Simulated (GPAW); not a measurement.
# Li K ELNES/XANES of LiCuO2 (C2/m) from DFT

Aim: the dependence of the Li K near-edge features of LiCuO2 (C2/m) on volume.

Main program and level: GPAW 26.7.0; X-ray absorption from dipole matrix elements to empty bands, plane-wave PAW LDA+U.

## 1. The structure

Symmetry: C2/m, No. 12, monoclinic system. The conventional cell has a = 5.706 Å, b = 2.697 Å, c = 5.512 Å, α = 90.00°, β = 119.43°, γ = 90.00°. Nearest to Cu lie 4 O at 1.83 Å. O has 2 Cu at 1.83 Å and 3 Li at 2.11 to 2.12 Å nearest. Li has 6 O at 2.11 to 2.12 Å nearest. Farther neighbours and most contacts between anions are not listed.

As a file:

```
Cu O Li
1.0
     2.85291   -1.34857    0.00000
     2.85291    1.34857    0.00000
    -2.70862    0.00000    4.80050
Cu O Li
1 2 1
Cartesian
  0.0000 0.0000 0.0000
  2.5995 0.0000 1.2104
  0.3977 0.0000 3.5901
  -1.3543 0.0000 2.4002
```

## 2. Ground state of the crystal

A plain self-consistent run shows whether there is a gap and which moments survive; both decide the set-up of the core-hole run.

scf.py reads:

```python
import numpy as np
from ase import Atoms
from ase.parallel import parprint, paropen
from gpaw import GPAW, PW, FermiDirac, Mixer, MixerDif, setup_paths
from gpaw.test import gen
setup_paths.insert(0, '.')
gen('Li', name='nch1s', xcname='LDA', corehole=(1, 0, 0), write_xml=True)
from gpaw.mpi import world
world.barrier()

atoms = Atoms('CuO2Li',
    cell=[[2.85290816, -1.34857293, 0],
     [2.85290816, 1.34857293, 0],
     [-2.70862284, 0, 4.80049511]],
    scaled_positions=[[0, 0, 0],
     [0.57527705, 0.57527705, 0.2521442],
     [0.42472295, 0.42472295, 0.7478558],
     [0, 0, 0.5]],
    magmoms=[1.0, 0.0, 0.0, 0.0],
    pbc=True)
atoms.calc = calc = GPAW(legacy_gpaw=True, mode=PW(500), xc='LDA', setups={'Cu': ':d,7', 3: 'nch1s'},
    kpts={'size': (10, 10, 5), 'gamma': True}, occupations=FermiDirac(0.05),
    charge=0, mixer=MixerDif(0.05, 8, 50), maxiter=150,
    convergence={'density': 0.0001}, txt='scf.txt')
energy = atoms.get_potential_energy() + calc.get_reference_energy()
ef = calc.get_fermi_level()
out = dict(energy=energy, fermi=ef, forces=atoms.get_forces().tolist(), magmoms=atoms.get_magnetic_moments().tolist())
parprint(f'all-electron energy {energy:.4f} eV, Fermi level {ef:.4f} eV')
ev = np.array([[calc.get_eigenvalues(k, s) for k in range(len(calc.get_ibz_k_points()))] for s in range(calc.get_number_of_spins())])
out['homo'], out['lumo'], out['counts'] = ev[ev < ef].max(), ev[ev > ef].min(), sorted(set((ev < ef).sum((0, 2)).tolist()))
out['filled'] = (ev[:, 0] < ef).sum(1).tolist()
import json
with paropen('out.json', 'w') as f:
    json.dump(out, f)
```

Run with:

```sh
$ OMP_NUM_THREADS=1 mpirun -n 2 gpaw python scf.py
```

Numbers of over 12 decimals in the logs are rounded to 6 here.

The program printed:

```text
Input parameters:
  convergence: {density: 0.0001}
  kpts: {gamma: True,
         size: (10, 10, 5)}
  maxiter: 150
  mixer: {backend: pulay,
          beta: 0.05,
          method: difference,
          nmaxold: 8,
          weight: 50}
  mode: {ecut: 500.0,
         name: pw}
  occupations: {fixmagmom: False,
                name: fermi-dirac,
                width: 0.05}
  setups: {3: nch1s,
           Cu: :d,7}

Initialize ...

[... PAW data sets ...]

Reference energy: -49206.521989  # eV

Spin-polarized calculation.
Initial magnetic moment: 1.000000

[... convergence settings ...]
Symmetries present (total): 4
  [... symmetry matrices ...]

500 k-points: 10 x 10 x 5 Monkhorst-Pack grid + [1/20,1/20,0.000000]
141 k-points in the irreducible part of the Brillouin zone
       k-points in crystal coordinates                weights
   0:     0.00000000    0.00000000    0.00000000          1/500
   1:     0.00000000    0.00000000    0.20000000          2/500
   2:     0.00000000    0.00000000    0.40000000          2/500
   3:     0.10000000   -0.10000000    0.00000000          2/500
   4:     0.10000000   -0.10000000    0.20000000          4/500
   5:     0.10000000   -0.10000000    0.40000000          4/500
   6:     0.10000000    0.00000000   -0.40000000          4/500
   7:     0.10000000    0.00000000   -0.20000000          4/500
   8:     0.10000000    0.00000000    0.00000000          4/500
   9:     0.10000000    0.00000000    0.20000000          4/500
          ...
 140:     0.50000000    0.50000000    0.40000000          2/500

Wave functions: Plane wave expansion
  Cutoff energy: 500.000 eV
  Number of coefficients (min, max): 921, 952
  Pulay-stress correction: 0.000000 eV/Ang^3 (de/decut=0.000000)
  Using FFTW library
  Wavefunction extrapolation:
    Improved wavefunction reuse through dual PAW basis

Occupation numbers: Fermi-Dirac:
  width: 0.0500  # eV

Eigensolver
   Davidson(niter=2)

Densities:
  Coarse grid: 18*18*30 grid
  Fine grid: 36*36*60 grid
  Total Charge: 0.000000

Density mixing:
  Method: difference
  Backend: pulay
  Linear mixing parameter: 0.05
  old densities: 8
  Width of damping distribution: 1.1
  Damping of long wavelength oscillations: 50

[... Hamiltonian set-up ...]
Number of atoms: 4
Number of atomic orbitals: 21
Number of bands in calculation: 19
Number of valence electrons: 24
Bands to converge: occupied

... initialized

Initializing position-dependent things.

Density initialized from atomic densities
Creating initial wave functions:
  19 bands from LCAO basis set

           O

       Li
                 O

          Cu

Atomic positions and initial magnetic moments

Positions:
   0 Cu     0.000000    0.000000    0.000000    ( 0.0000,  0.0000,  1.0000)
   1 O      2.599462    0.000000    1.210417    ( 0.0000,  0.0000,  0.0000)
   2 O      0.397732    0.000000    3.590078    ( 0.0000,  0.0000,  0.0000)
   3 Li    -1.354311    0.000000    2.400248    ( 0.0000,  0.0000,  0.0000)

Unit cell:
           periodic     x           y           z      points  spacing
  1. axis:    yes    2.852908   -1.348573    0.000000    18     0.1317
  2. axis:    yes    2.852908    1.348573    0.000000    18     0.1317
  3. axis:    yes   -2.708623    0.000000    4.800495    30     0.1600

  Lengths:   3.155588   3.155588   5.511932
  Angles:  116.376987 116.376987  50.600309

Effective grid spacing dv^(1/3) = 0.1561

iter:   1   -25.235560                   +0.9944
iter:   2   -23.631510   -1.45  -1.05    +0.2983
iter:   3   -21.738709   -0.67  -1.12    -0.0086
iter:   4   -21.772288   -2.49  -1.37    -0.0049
iter:   5   -21.883736   -2.05  -1.37    -0.0008
iter:   6   -21.729410   -2.38  -1.78    -0.0002
iter:   7   -21.712412   -2.05  -1.87    +0.0000
iter:   8   -21.716915   -2.96  -2.20    +0.0000
iter:   9   -21.712392c  -4.28  -2.39    +0.0000
iter:  10   -21.710440c  -3.63  -2.55    -0.0000
iter:  11   -21.710699c  -4.62  -2.95    -0.0000
iter:  12   -21.710612c  -4.82  -3.04    -0.0000
iter:  13   -21.710615c  -6.45  -4.13c   +0.0000
iter:  14   -21.710622c  -6.41  -4.11c   +0.0000
iter:  15   -21.710622c  -6.95  -4.20c   +0.0000
iter:  16   -21.710622c  -8.75c -4.78c   +0.0000

Converged after 16 iterations.

Dipole moment: (-0.000000, 0.000000, 0.000000) |e|*Ang

Total magnetic moment: (0.000000, 0.000000, 0.000000)
Local magnetic moments:
   0 Cu ( 0.000000,  0.000000,  0.000002)
   1 O  ( 0.000000,  0.000000, -0.000001)
   2 O  ( 0.000000,  0.000000, -0.000001)
   3 Li ( 0.000000,  0.000000, -0.000000)

Energy contributions relative to reference atoms: (reference = -49206.521989)

Kinetic:        +15.761429
Potential:      -16.336284
External:        +0.000000
XC:             -21.236702
Entropy (-ST):   -0.000007
Local:           +0.100939
SIC:             +0.000000
--------------------------
Free energy:    -21.710625
Extrapolated:   -21.710622

Spin contamination: 0.000005 electrons
Showing only first 2 kpts
                      Up                     Down
 Kpt  Band  Eigenvalues  Occupancy  Eigenvalues  Occupancy
  0    10      2.65181    1.00000      2.65181    1.00000
  0    11      3.00812    0.99984      3.00812    0.99984
  0    12      5.22124    0.00000      5.22124    0.00000
  0    13      8.30820    0.00000      8.30820    0.00000

  1    10      2.14970    1.00000      2.14970    1.00000
  1    11      3.02600    0.99977      3.02600    0.99977
  1    12      5.28041    0.00000      5.28041    0.00000
  1    13      8.59838    0.00000      8.59838    0.00000

Fermi level: 3.44579

Gap: 0.833 eV
Transition (v -> c):
  (s=0, k=1, n=11, [0.00, 0.00, 0.20]) -> (s=0, k=23, n=12, [0.20, -0.10, 0.40])
Direct/indirect transitions are different
Direct gap: 1.207 eV
Transition at: (s=1->0, k=23, n=11, [0.20, -0.10, 0.40])

Forces in eV/Ang:
  0 Cu    0.00000    0.00000    0.00000
  1 O     0.03462    0.00000   -0.30791
  2 O    -0.03462    0.00000    0.30791
  3 Li    0.00000    0.00000    0.00000
Scalar-relativistic atomic LDA calculation for Li (Lithium, Z=3)
Core hole in 1s state (1s occupation: 2.0)
300 radial gridpoints.
|------------------------------------------------|
|------------------------------------------------|
[... the atom generator's iteration count ...]

Energy contributions:
-------------------------
Kinetic:       +7.239206
XC:            -1.652020
Potential:    -12.922674
-------------------------
Total:         -7.335488

state      eigenvalue         ekin         rmax
-----------------------------------------------
1s^2.0 :    -1.878344     3.502985        0.365
2s^1.0 :    -0.105610     0.233235        3.124
2p^0.0 :    -0.041382     0.137004        3.898
-----------------------------------------------
(units: Bohr and Hartree)

Generating PAW setup
Kinetic energy of the core from tauc = 7.006868
Cutoffs:
rc(s)=2.000
rc(p)=2.000
rc(d)=2.000
rc(vbar)=1.800
rc(comp)=2.000
rc(nct)=2.000

Kinetic energy of the core states: 7.005971
Charge: 0.0
Core electrons: 2.0
Valence electrons: 1.0
Pseudo-core charge: 0.168869
Shape function alpha=2.500
Pseudo-electron charge 1.164086
state    eigenvalue         norm
--------------------------------
2s(1) :    -0.105610     0.995217
*s    :     0.894390
2p(0) :    -0.041382     0.995581
*p    :     0.958618
*d    :     0.000000
--------------------------------

Diagonalizing with gridspacing h=0.050

state   all-electron     PAW
-------------------------------
2s:      -0.105610    -0.105589
2p:      -0.041382    -0.041286
*d:                    0.026692
*f:                    0.061621
-------------------------------
all-electron energy -49228.2326 eV, Fermi level 3.4458 eV
```

Elapsed: 84 s, on 2 MPI ranks of Arm Neoverse V1, shared host; peak memory 0.27 GiB; 2.8 min of CPU time.

The mesh shows a gap of 0.83 eV, so the hole is first treated in a charged cell, without the excited electron.

## 3. Supercell without a hole, the energy reference

The photon energy needs a difference of total energies, so the cell and mesh of the coming hole run are first run without a hole.

Changes to scf.py since step 2:

```diff
@@ -10,14 +10,26 @@
 
-atoms = Atoms('CuO2Li',
-    cell=[[2.85290816, -1.34857293, 0],
-     [2.85290816, 1.34857293, 0],
-     [-2.70862284, 0, 4.80049511]],
+atoms = Atoms('Cu4O8Li4',
+    cell=[[0, -5.39429171, 0],
+     [5.70581632, 0, 0],
+     [-2.70862284, 2.69714585, 4.80049511]],
     scaled_positions=[[0, 0, 0],
-     [0.57527705, 0.57527705, 0.2521442],
-     [0.42472295, 0.42472295, 0.7478558],
-     [0, 0, 0.5]],
-    magmoms=[1.0, 0.0, 0.0, 0.0],
+     [0.25, 0.5, 0],
+     [0.5, 0, 0],
+     [0.75, 0.5, 0],
+     [0.1260721, 0.57527705, 0.2521442],
+     [0.3760721, 0.07527705, 0.2521442],
+     [0.6260721, 0.57527705, 0.2521442],
+     [0.8760721, 0.07527705, 0.2521442],
+     [0.3739279, 0.42472295, 0.7478558],
+     [0.6239279, 0.92472295, 0.7478558],
+     [0.8739279, 0.42472295, 0.7478558],
+     [0.1239279, 0.92472295, 0.7478558],
+     [0.25, 0, 0.5],
+     [0.5, 0.5, 0.5],
+     [0.75, 0, 0.5],
+     [0, 0.5, 0.5]],
+    magmoms=[1.0, 1.0, 1.0, 1.0, 0.0, 0.0, 0.0, 0.0, 0.0, 0.0, 0.0, 0.0, 0.0, 0.0, 0.0, 0.0],
     pbc=True)
-atoms.calc = calc = GPAW(legacy_gpaw=True, mode=PW(500), xc='LDA', setups={'Cu': ':d,7', 3: 'nch1s'},
-    kpts={'size': (10, 10, 5), 'gamma': True}, occupations=FermiDirac(0.05),
+atoms.calc = calc = GPAW(legacy_gpaw=True, mode=PW(500), xc='LDA', setups={'Cu': ':d,7', 12: 'nch1s'},
+    kpts={'size': (3, 3, 3), 'gamma': True}, occupations=FermiDirac(0.02),
     charge=0, mixer=MixerDif(0.05, 8, 50), maxiter=150,
```

The program printed:

```text
Input parameters:
  convergence: {density: 0.0001}
  kpts: {gamma: True,
         size: (3, 3, 3)}
  maxiter: 150
  mixer: {backend: pulay,
          beta: 0.05,
          method: difference,
          nmaxold: 8,
          weight: 50}
  mode: {ecut: 500.0,
         name: pw}
  occupations: {fixmagmom: False,
                name: fermi-dirac,
                width: 0.02}
  setups: {12: nch1s,
           Cu: :d,7}

[...]
2s(1) :    -0.105610     0.995217
*s    :     0.894390
2p(0) :    -0.041382     0.995581
*p    :     0.958618
*d    :     0.000000
--------------------------------

Diagonalizing with gridspacing h=0.050

state   all-electron     PAW
-------------------------------
2s:      -0.105610    -0.105589
2p:      -0.041382    -0.041286
*d:                    0.026692
*f:                    0.061621
-------------------------------
all-electron energy -196912.7555 eV, Fermi level 3.4939 eV
[key lines of the parts left out:]
Converged after 18 iterations.
Dipole moment: (-0.000000, -0.003018, -0.000000) |e|*Ang
Free energy:    -86.667566
Fermi level: 3.49395
```

It took 1.9 min on 2 MPI ranks; peak memory 0.42 GiB; 3.8 min of CPU time.

Reference energy: -196912.755 eV with the cores included.

[end of part 1 of 3]

[Banner, clock and machine lines of the logs are left out without a mark of their own.]

[Logs are printed without paths, hosts, clocks, repeated set-up lines and the standing remarks that a program may print on its own settings, such as how far it seeks lower states.]

[Hosts, paths, dates, database ids (printed as entryN), source tags and the programs' standing remarks are cut or masked in the printed files.]

[Lists of maxima count a maximum above −3 eV only where it reaches 4 % of the highest in the window and stands out from its surroundings by 2 % of it (1.5 % where it reaches 55 %); shoulders and weaker maxima are passed over, and of the rest the first, up to two pre-edge ones and the few strongest are named.]
